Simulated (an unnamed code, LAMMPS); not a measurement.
# Amorphous Hg30S30 (60 atoms) in motion

Aim: follow amorphous Hg30S30 (60 atoms) for a short time with forces from DFT, then look at structure and electrons in the last frame.

Method: Kohn-Sham DFT, PBE, PAW (set soft_2, large core), plane waves, in the unnamed code.

### 1. Set-up

The cell holds 60 atoms: 30 Hg and 30 S. Cell: a = 11.639 Å, b = 11.639 Å, c = 11.639 Å, α = 90.0°, β = 90.0°, γ = 90.0°. 60 atoms (30 Hg, 30 S) placed at random at 7.35 g/cm³, melted at 2500 K for 10 ps at fixed volume with the Stillinger-Weber II-VI potential (Zhou et al., Phys. Rev. B 88, 085309 (2013)). Quenched from 2500 K to 300 K at 5 K/ps and fixed volume, held 5 ps, then minimised at fixed cell.

Before any run, some limits are plain. The quench rate of 5 K/ps far exceeds what a furnace or splat quench reaches, so expect more defects and frozen-in strain than in a real sample. The starting topology of bonds comes from the classical model. Sampling is at Γ alone, for a cell whose shortest periodic width is 12 Å. The levels lack spin–orbit coupling, which is large for the heavy elements here.

### 2. Single point at the start

A single point comes first, to see the forces before anything moves.

Input file input.yaml:

```yaml
crystal:
  lattice:
    - [11.6394, 0.0, 0.0]
    - [0.0, 11.6394, 0.0]
    - [0.0, 0.0, 11.6394]
  atoms:
    - { symbol: Hg, position: [0.75485, 0.95446, 0.53228] }
    - { symbol: Hg, position: [0.95634, 0.35106, 0.41256] }
    - { symbol: Hg, position: [0.80859, 0.50247, 0.67578] }
    - { symbol: Hg, position: [0.92684, 0.61035, 0.92301] }
    [... 50 atom lines left out ...]
    - { symbol: S, position: [0.67327, 0.23136, 0.92514] }
    - { symbol: S, position: [0.6428, 0.35596, 0.70279] }
    - { symbol: S, position: [0.16863, 0.05617, 0.5543] }
    - { symbol: S, position: [0.47423, 0.78985, 0.30591] }
    - { symbol: S, position: [0.32359, 0.27865, 0.80094] }
    - { symbol: S, position: [0.74331, 0.6839, 0.79671] }
kpoints:
  mp_grid: { grid: [1, 1, 1] }
hamiltonian:
  xc: pbe
  pseudopotentials: { kind: paw, core: large }
scf:
  occupations: { method: gaussian, width: 0.025 }
output:
  forces: true
```

Started as:

```
$ dft run input.yaml --threads 4 --pin off --max-ram 8192MiB --backend cpu --events-out ev --progress --plain --runs-dir out
```

Elapsed: 18 s, on 4 threads of Arm Neoverse V1, shared host; peak memory 1.7 GiB.

The program notes that potentials were chosen by core size.

The run gave:

* free energy: -357316.8961 eV
* free energy per atom: -5955.2816 eV/atom
* SCF cycles: 16
* r.m.s. force component: 0.3648 eV/Å
* longest force: 1.311 eV/Å
* Fermi energy: 6.277 eV

The r.m.s. force component of 0.36 eV/Å sets the starting point.

Length of the force by element:

```
element  coordination  atoms  mean length of the force (eV/Å)  spread   least   most
     Hg           all     30                            0.476   0.190  0.0796  0.999
      S           all     30                            0.661   0.314   0.186   1.31
```

### 3. Dynamics started at 300 K

A Nosé–Hoover thermostat steers the temperature while disturbing the dynamics little. The time step is 2.0 fs.

Changes to input.yaml since step 2:

```diff
@@ -16 +16,8 @@
   forces: true
+md:
+  timestep: 2.0
+  n_steps: 142
+  ensemble: nvt_nose_hoover
+  temperature: 300
+  initial_velocities: maxwell_boltzmann
+  seed: 1364
```

Wall time 22 min (4 threads); peak memory 1.8 GiB; 86 min of CPU time.

The program notes that it switched symmetry off.

The trajectory, sampled:

```
time (fs)  T (K)  potential (meV/atom)  conserved (meV/atom)
      0.0    300                   0.0                  0.00
     18.0    334                  -4.3                  0.01
     38.0    572                 -35.5                 -0.10
     56.0    577                 -40.5                 -0.20
     76.0    539                 -45.3                 -0.05
     94.0    385                 -31.3                 -0.04
    114.0    509                 -50.7                 -0.06
    132.0    569                 -64.3                 -0.21
    152.0    490                 -60.6                 -0.17
    170.0    446                 -60.9                 -0.07
    190.0    450                 -67.9                 -0.10
    208.0    451                 -73.5                 -0.08
    228.0    484                 -85.0                 -0.17
    246.0    553                -100.4                 -0.20
    266.0    460                 -97.3                 -0.10
    284.0    426                 -99.3                 -0.13
```

Mean square displacement from the first frame to the last: Hg 0.20 Å², S 0.49 Å².

Table of mean square displacement by time lag:

```
time lag (fs)  Hg (Å²)   S (Å²)
          2.0   1.9e-5   1.8e-4
          6.0   1.7e-4  0.00161
         12.0   6.8e-4  0.00633
         18.0  0.00152   0.0138
         24.0  0.00269   0.0234
         30.0  0.00418   0.0346
         36.0  0.00598   0.0465
         42.0  0.00807   0.0584
         48.0   0.0104   0.0697
         54.0   0.0131   0.0800
         60.0   0.0160   0.0892
         66.0   0.0191   0.0972
         72.0   0.0225    0.104
         76.0   0.0249    0.108
         82.0   0.0286    0.113
         88.0   0.0326    0.117
         94.0   0.0367    0.120
        100.0   0.0411    0.124
        106.0   0.0457    0.127
        112.0   0.0504    0.131
        118.0   0.0554    0.136
        124.0   0.0605    0.141
        130.0   0.0657    0.146
        136.0   0.0712    0.151
        142.0   0.0767    0.156
```

Over the second half of 284 fs the temperature averages 467 K with swings of 37 K r.m.s. The conserved energy stays within 0.27 meV/atom. From first frame to last S has the largest mean square displacement, 0.49 Å² at the end; the farthest move is 2.08 Å. The mean temperature of 467 K lies well off the 300 K of the input, so the thermostat hasn't yet brought the run to equilibrium. The count of bonds goes from 110 in the first frame to 106 in the last, by one set of cutoffs: 12 pairs passed out of them and 8 came within. The run spans 0.28 ps, too short for its means to be equilibrium values.

### 4. Structure statistics late in the run

The g(r) is a mean over the second half; what follows it is taken at the last frame.

Bonds before and after, by the cutoffs listed below:

```
pair  bonds before  bonds after  mean before (Å)  mean after (Å)  spread before (Å)  spread after (Å)
Hg-S           110          105            2.654           2.617              0.140             0.187
```

Density 7.35 g/cm³, 26.28 Å³ an atom.

Mean of 13 frames. g(r), total and by pair (bins of 0.2 Å):

```
r (Å)  total  Hg-Hg  Hg-S   S-S
 1.90   0.03   0.00  0.00  0.12
 2.10   0.03   0.00  0.00  0.12
 2.30   0.49   0.00  0.90  0.14
 2.50   2.79   0.05  5.48  0.12
 2.70   1.60   0.13  3.12  0.03
 2.90   0.44   0.01  0.80  0.15
 3.10   0.43   0.25  0.50  0.45
 3.30   0.51   0.69  0.41  0.55
 3.50   0.72   1.08  0.37  1.04
 3.70   0.92   1.84  0.31  1.19
 3.90   1.18   1.83  0.64  1.60
 4.10   1.58   2.60  0.86  2.00
 4.30   1.54   1.82  1.16  2.04
 4.50   1.45   1.43  1.14  2.08
 4.70   1.06   0.93  1.07  1.17
 4.90   0.86   0.69  0.96  0.86
 5.10   0.72   0.48  0.90  0.59
 5.30   0.96   0.82  1.15  0.71
 5.50   0.81   0.56  1.03  0.62
 5.70   0.86   0.65  1.08  0.60
```

Bonds by pair of elements; cutoffs follow the first minimum of g(r), held within bounds set by covalent radii, and pairs that aren't listed don't count as bonded:

```
pair A-B  cutoff (Å)  bonds  mean length (Å)  spread (Å)  shortest (Å)  B about A  A about B
    Hg-S        3.15    105             2.62       0.187          2.32        3.5        3.5
     S-S        2.37      1             2.11           0          2.11      0.067      0.067
```

How many atoms have how many bonded neighbours:

```
element  mean  1  2   3   4  5
     Hg   3.5  1  2  10  15  2
      S  3.57  0  2  10  17  1
```

Bond angles (no mean is given where the spread exceeds 20°):

```
  angle  count  mean (°)  spread (°)
 S-Hg-S    142         -           -
Hg-S-Hg    139       107        17.7
 Hg-S-S      5       122          11
```

Bond length by coordination (bonds to H left out):

```
element  coordination  atoms  mean bond length (Å)
     Hg             1      1                  2.41
     Hg             2      2                  2.50
     Hg             3     10                  2.56
     Hg             4     15                  2.62
     Hg             5      2                  2.79
      S             2      2                  2.70
      S             3     10                  2.50
      S             4     17                  2.64
      S             5      1                  2.73
```

Rings of the network by King's shortest-path rule, up to 12 atoms, one path for each pair of neighbours; H, halogens, alkali and alkaline-earth atoms are left out, and the last column divides by all other atoms, bonded or not:

```
ring size (atoms)  rings  per network atom
                4      7             0.117
                5      1             0.017
                6     41             0.683
                7      3              0.05
                8     33              0.55
               10      8             0.133
```

By these cutoffs 50 % of Hg atoms have 4 and 57 % of S atoms have 4 bonded neighbours. Rings of 6 atoms are the most common (44 % of those counted); sizes run from 4 to 10.

### 5. Single point at the last frame

The last frame is solved once more, with the analyses that the dynamics left out.

Input file input.yaml:

```yaml
crystal:
  lattice:
    - [11.6394, 0.0, 0.0]
    - [0.0, 11.6394, 0.0]
    - [0.0, 0.0, 11.6394]
  atoms:
    - { symbol: Hg, position: [0.72298, 0.95253, 0.53549] }
    - { symbol: Hg, position: [0.94516, 0.32808, 0.42579] }
    - { symbol: Hg, position: [0.7796, 0.50865, 0.71155] }
    - { symbol: Hg, position: [0.9569, 0.61721, 0.91631] }
    [... 50 atom lines left out ...]
    - { symbol: S, position: [0.66664, 0.22557, 0.90048] }
    - { symbol: S, position: [0.6326, 0.36781, 0.69261] }
    - { symbol: S, position: [0.21189, 0.99934, 0.53389] }
    - { symbol: S, position: [0.48874, 0.79765, 0.32143] }
    - { symbol: S, position: [0.34687, 0.27568, 0.77242] }
    - { symbol: S, position: [0.9027, 0.68284, 0.71657] }
kpoints:
  mp_grid: { grid: [1, 1, 1] }
hamiltonian:
  xc: pbe
  pseudopotentials: { kind: paw, core: large }
scf:
  occupations: { method: gaussian, width: 0.025 }
output:
  forces: true
  stress: true
  populations: true
  dos:
    method: { smearing: { sigma: 0.1 } }
    de: 0.1
    projected: { site_lists: { Hg: [Hg], S: [S] } }
  eigenvalues: true
  write_density: true
  write_potential: true
  volumetric_format: npy
```

The job ended after 25 s (4 threads; peak memory 1.7 GiB).

Numbers from this run:

```
free energy                                      : -357322.8558 eV
free energy per atom                             : -5955.3809 eV/atom
SCF cycles                                       : 12
pressure                                         : 1.777 GPa
r.m.s. force component                           : 0.4678 eV/Å
longest force                                    : 2.327 eV/Å
Fermi energy                                     : 6.622 eV
gap (highest filled to lowest empty level) : 0.6121 eV
spilling of the projection                       : 0.01064
```

Neighbours are counted within 3.15 Å (Hg-S), 2.37 Å (S-S), the cutoffs taken from the dynamics.

Length of the force by element and coordination:

```
element  coordination  atoms  mean length of the force (eV/Å)  spread   least   most
     Hg           all     30                            0.622   0.355   0.280   1.83
     Hg             1      1                             1.32       0    1.32   1.32
     Hg             2      2                            0.600  0.0585   0.542  0.659
     Hg             3     10                            0.604   0.442   0.280   1.83
     Hg             4     15                            0.605   0.292   0.306   1.19
     Hg             5      2                            0.513  0.0876   0.425  0.601
      S           all     30                            0.745   0.495  0.0598   2.33
      S             2      2                             2.15   0.174    1.98   2.33
      S             3     10                            0.716   0.333   0.268   1.32
      S             4     17                            0.627   0.315  0.0598   1.30
      S             5      1                            0.223       0   0.223  0.223
```

Löwdin charges by element and coordination (they lack the spilled electrons, 0.096 e an atom on average):

```
element  coordination  atoms  mean charge (e)  spread   least    most
     Hg           all     30            0.994   0.101   0.601    1.11
     Hg             1      1            0.601       0   0.601   0.601
     Hg             2      2            0.867  0.0266   0.841   0.894
     Hg             3     10            0.971  0.0628   0.848    1.06
     Hg             4     15             1.05  0.0399   0.972    1.11
     Hg             5      2             1.03  0.0275    1.01    1.06
      S           all     30           -0.802   0.161  -0.992  -0.380
      S             2      2           -0.451  1.0e-4  -0.451  -0.451
      S             3     10           -0.769    0.14  -0.890  -0.380
      S             4     17           -0.855   0.123  -0.992  -0.405
      S             5      1           -0.934       0  -0.934  -0.934
```

Density of states as counts of states in windows of 1 eV (from the Fermi level), total and the larger projections:

```
from (eV)  to (eV)  total   Hg d   S p  Hg s
      -10       -9    0.0    0.0   0.0   0.0
       -9       -8    4.7    3.2   1.2   0.2
       -8       -7  100.6   85.0  12.4   2.2
       -7       -6  192.6  180.7   7.1   2.3
       -6       -5   17.2    6.4   5.3   4.7
       -5       -4   34.5    6.5  15.2  10.7
       -4       -3   27.4    3.1  18.8   3.9
       -3       -2   38.2    3.5  31.3   1.5
       -2       -1   44.5    3.9  37.4   1.3
       -1        0   20.2    1.5  16.5   1.2
        0        1    9.5    0.3   5.2   2.8
        1        2   25.8    0.6  10.4  10.4
        2        3   27.0    0.4   9.7   9.4
        3        4   19.5    0.1   2.2   1.8
        4        5   27.9    0.1   1.5   0.9
```

Between -16 and -10 eV lie 60 more states.

The levels nearest the highest filled one (over half full), pooled over k-points and spins:

```
level less the highest filled one (eV)  occupation
                                -0.470           2
                                -0.415           2
                                -0.283           2
                                -0.236           2
                                -0.163           2
                                     0           2
                                 0.612           0
                                 0.681           0
                                 0.815           0
                                  1.07           0
                                  1.28           0
                                  1.38           0
```

Mean Löwdin charges: Hg +0.99, S -0.80 e (they miss 1.1 % of the electrons, so they add up to more than the cell's charge). The largest share in the top eV of filled states is S p (86 % of the projected weight), and in the lowest eV of empty states S p (54 % of the projected weight).

### 6. Summary of results

| Property | Result |
| --- | --- |
| mean temperature, second half | 467.2 K |
| temperature swing, second half | 36.91 K |
| slope of the conserved energy against time, by least squares | -0.3656 meV/atom/ps |
| free energy per atom | -5955.3809 eV/atom |
| pressure | 1.777 GPa |
| r.m.s. force component | 0.4678 eV/Å |
| gap (highest filled to lowest empty level) | 0.6121 eV |
| wall time of the 3 DFT runs | 23 min |

What this shows: Over the second half of 284 fs the temperature averages 467 K with swings of 37 K r.m.s. The conserved energy stays within 0.27 meV/atom. The mean temperature of 467 K lies well off the 300 K of the input, so the thermostat hasn't yet brought the run to equilibrium. The count of bonds goes from 110 in the first frame to 106 in the last, by one set of cutoffs: 12 pairs passed out of them and 8 came within. The run spans 0.28 ps, too short for its means to be equilibrium values. With the cutoffs above, 50 % of Hg atoms have 4 and 57 % of S atoms have 4 bonded neighbours. Filled and empty levels are parted by 0.612 eV (at Γ alone); a semilocal functional tends to put such gaps too low. In a disordered cell it changes from sample to sample, and tail or defect levels can set it.

What to keep in mind: The starting topology of bonds comes from the classical model; in DFT 12 of its 110 bonded pairs passed out of the cutoffs and 8 came within them. The pressure of 1.8 GPa is that of one thermal frame at a volume set beforehand, without the kinetic term.

[Logs are printed without paths, hosts, clocks, repeated set-up lines and the standing remarks that a program may print on its own settings, such as how far it seeks lower states.]

[Hosts, paths, dates, database ids (printed as entryN), source tags and the programs' standing remarks are cut or masked in the printed files.]
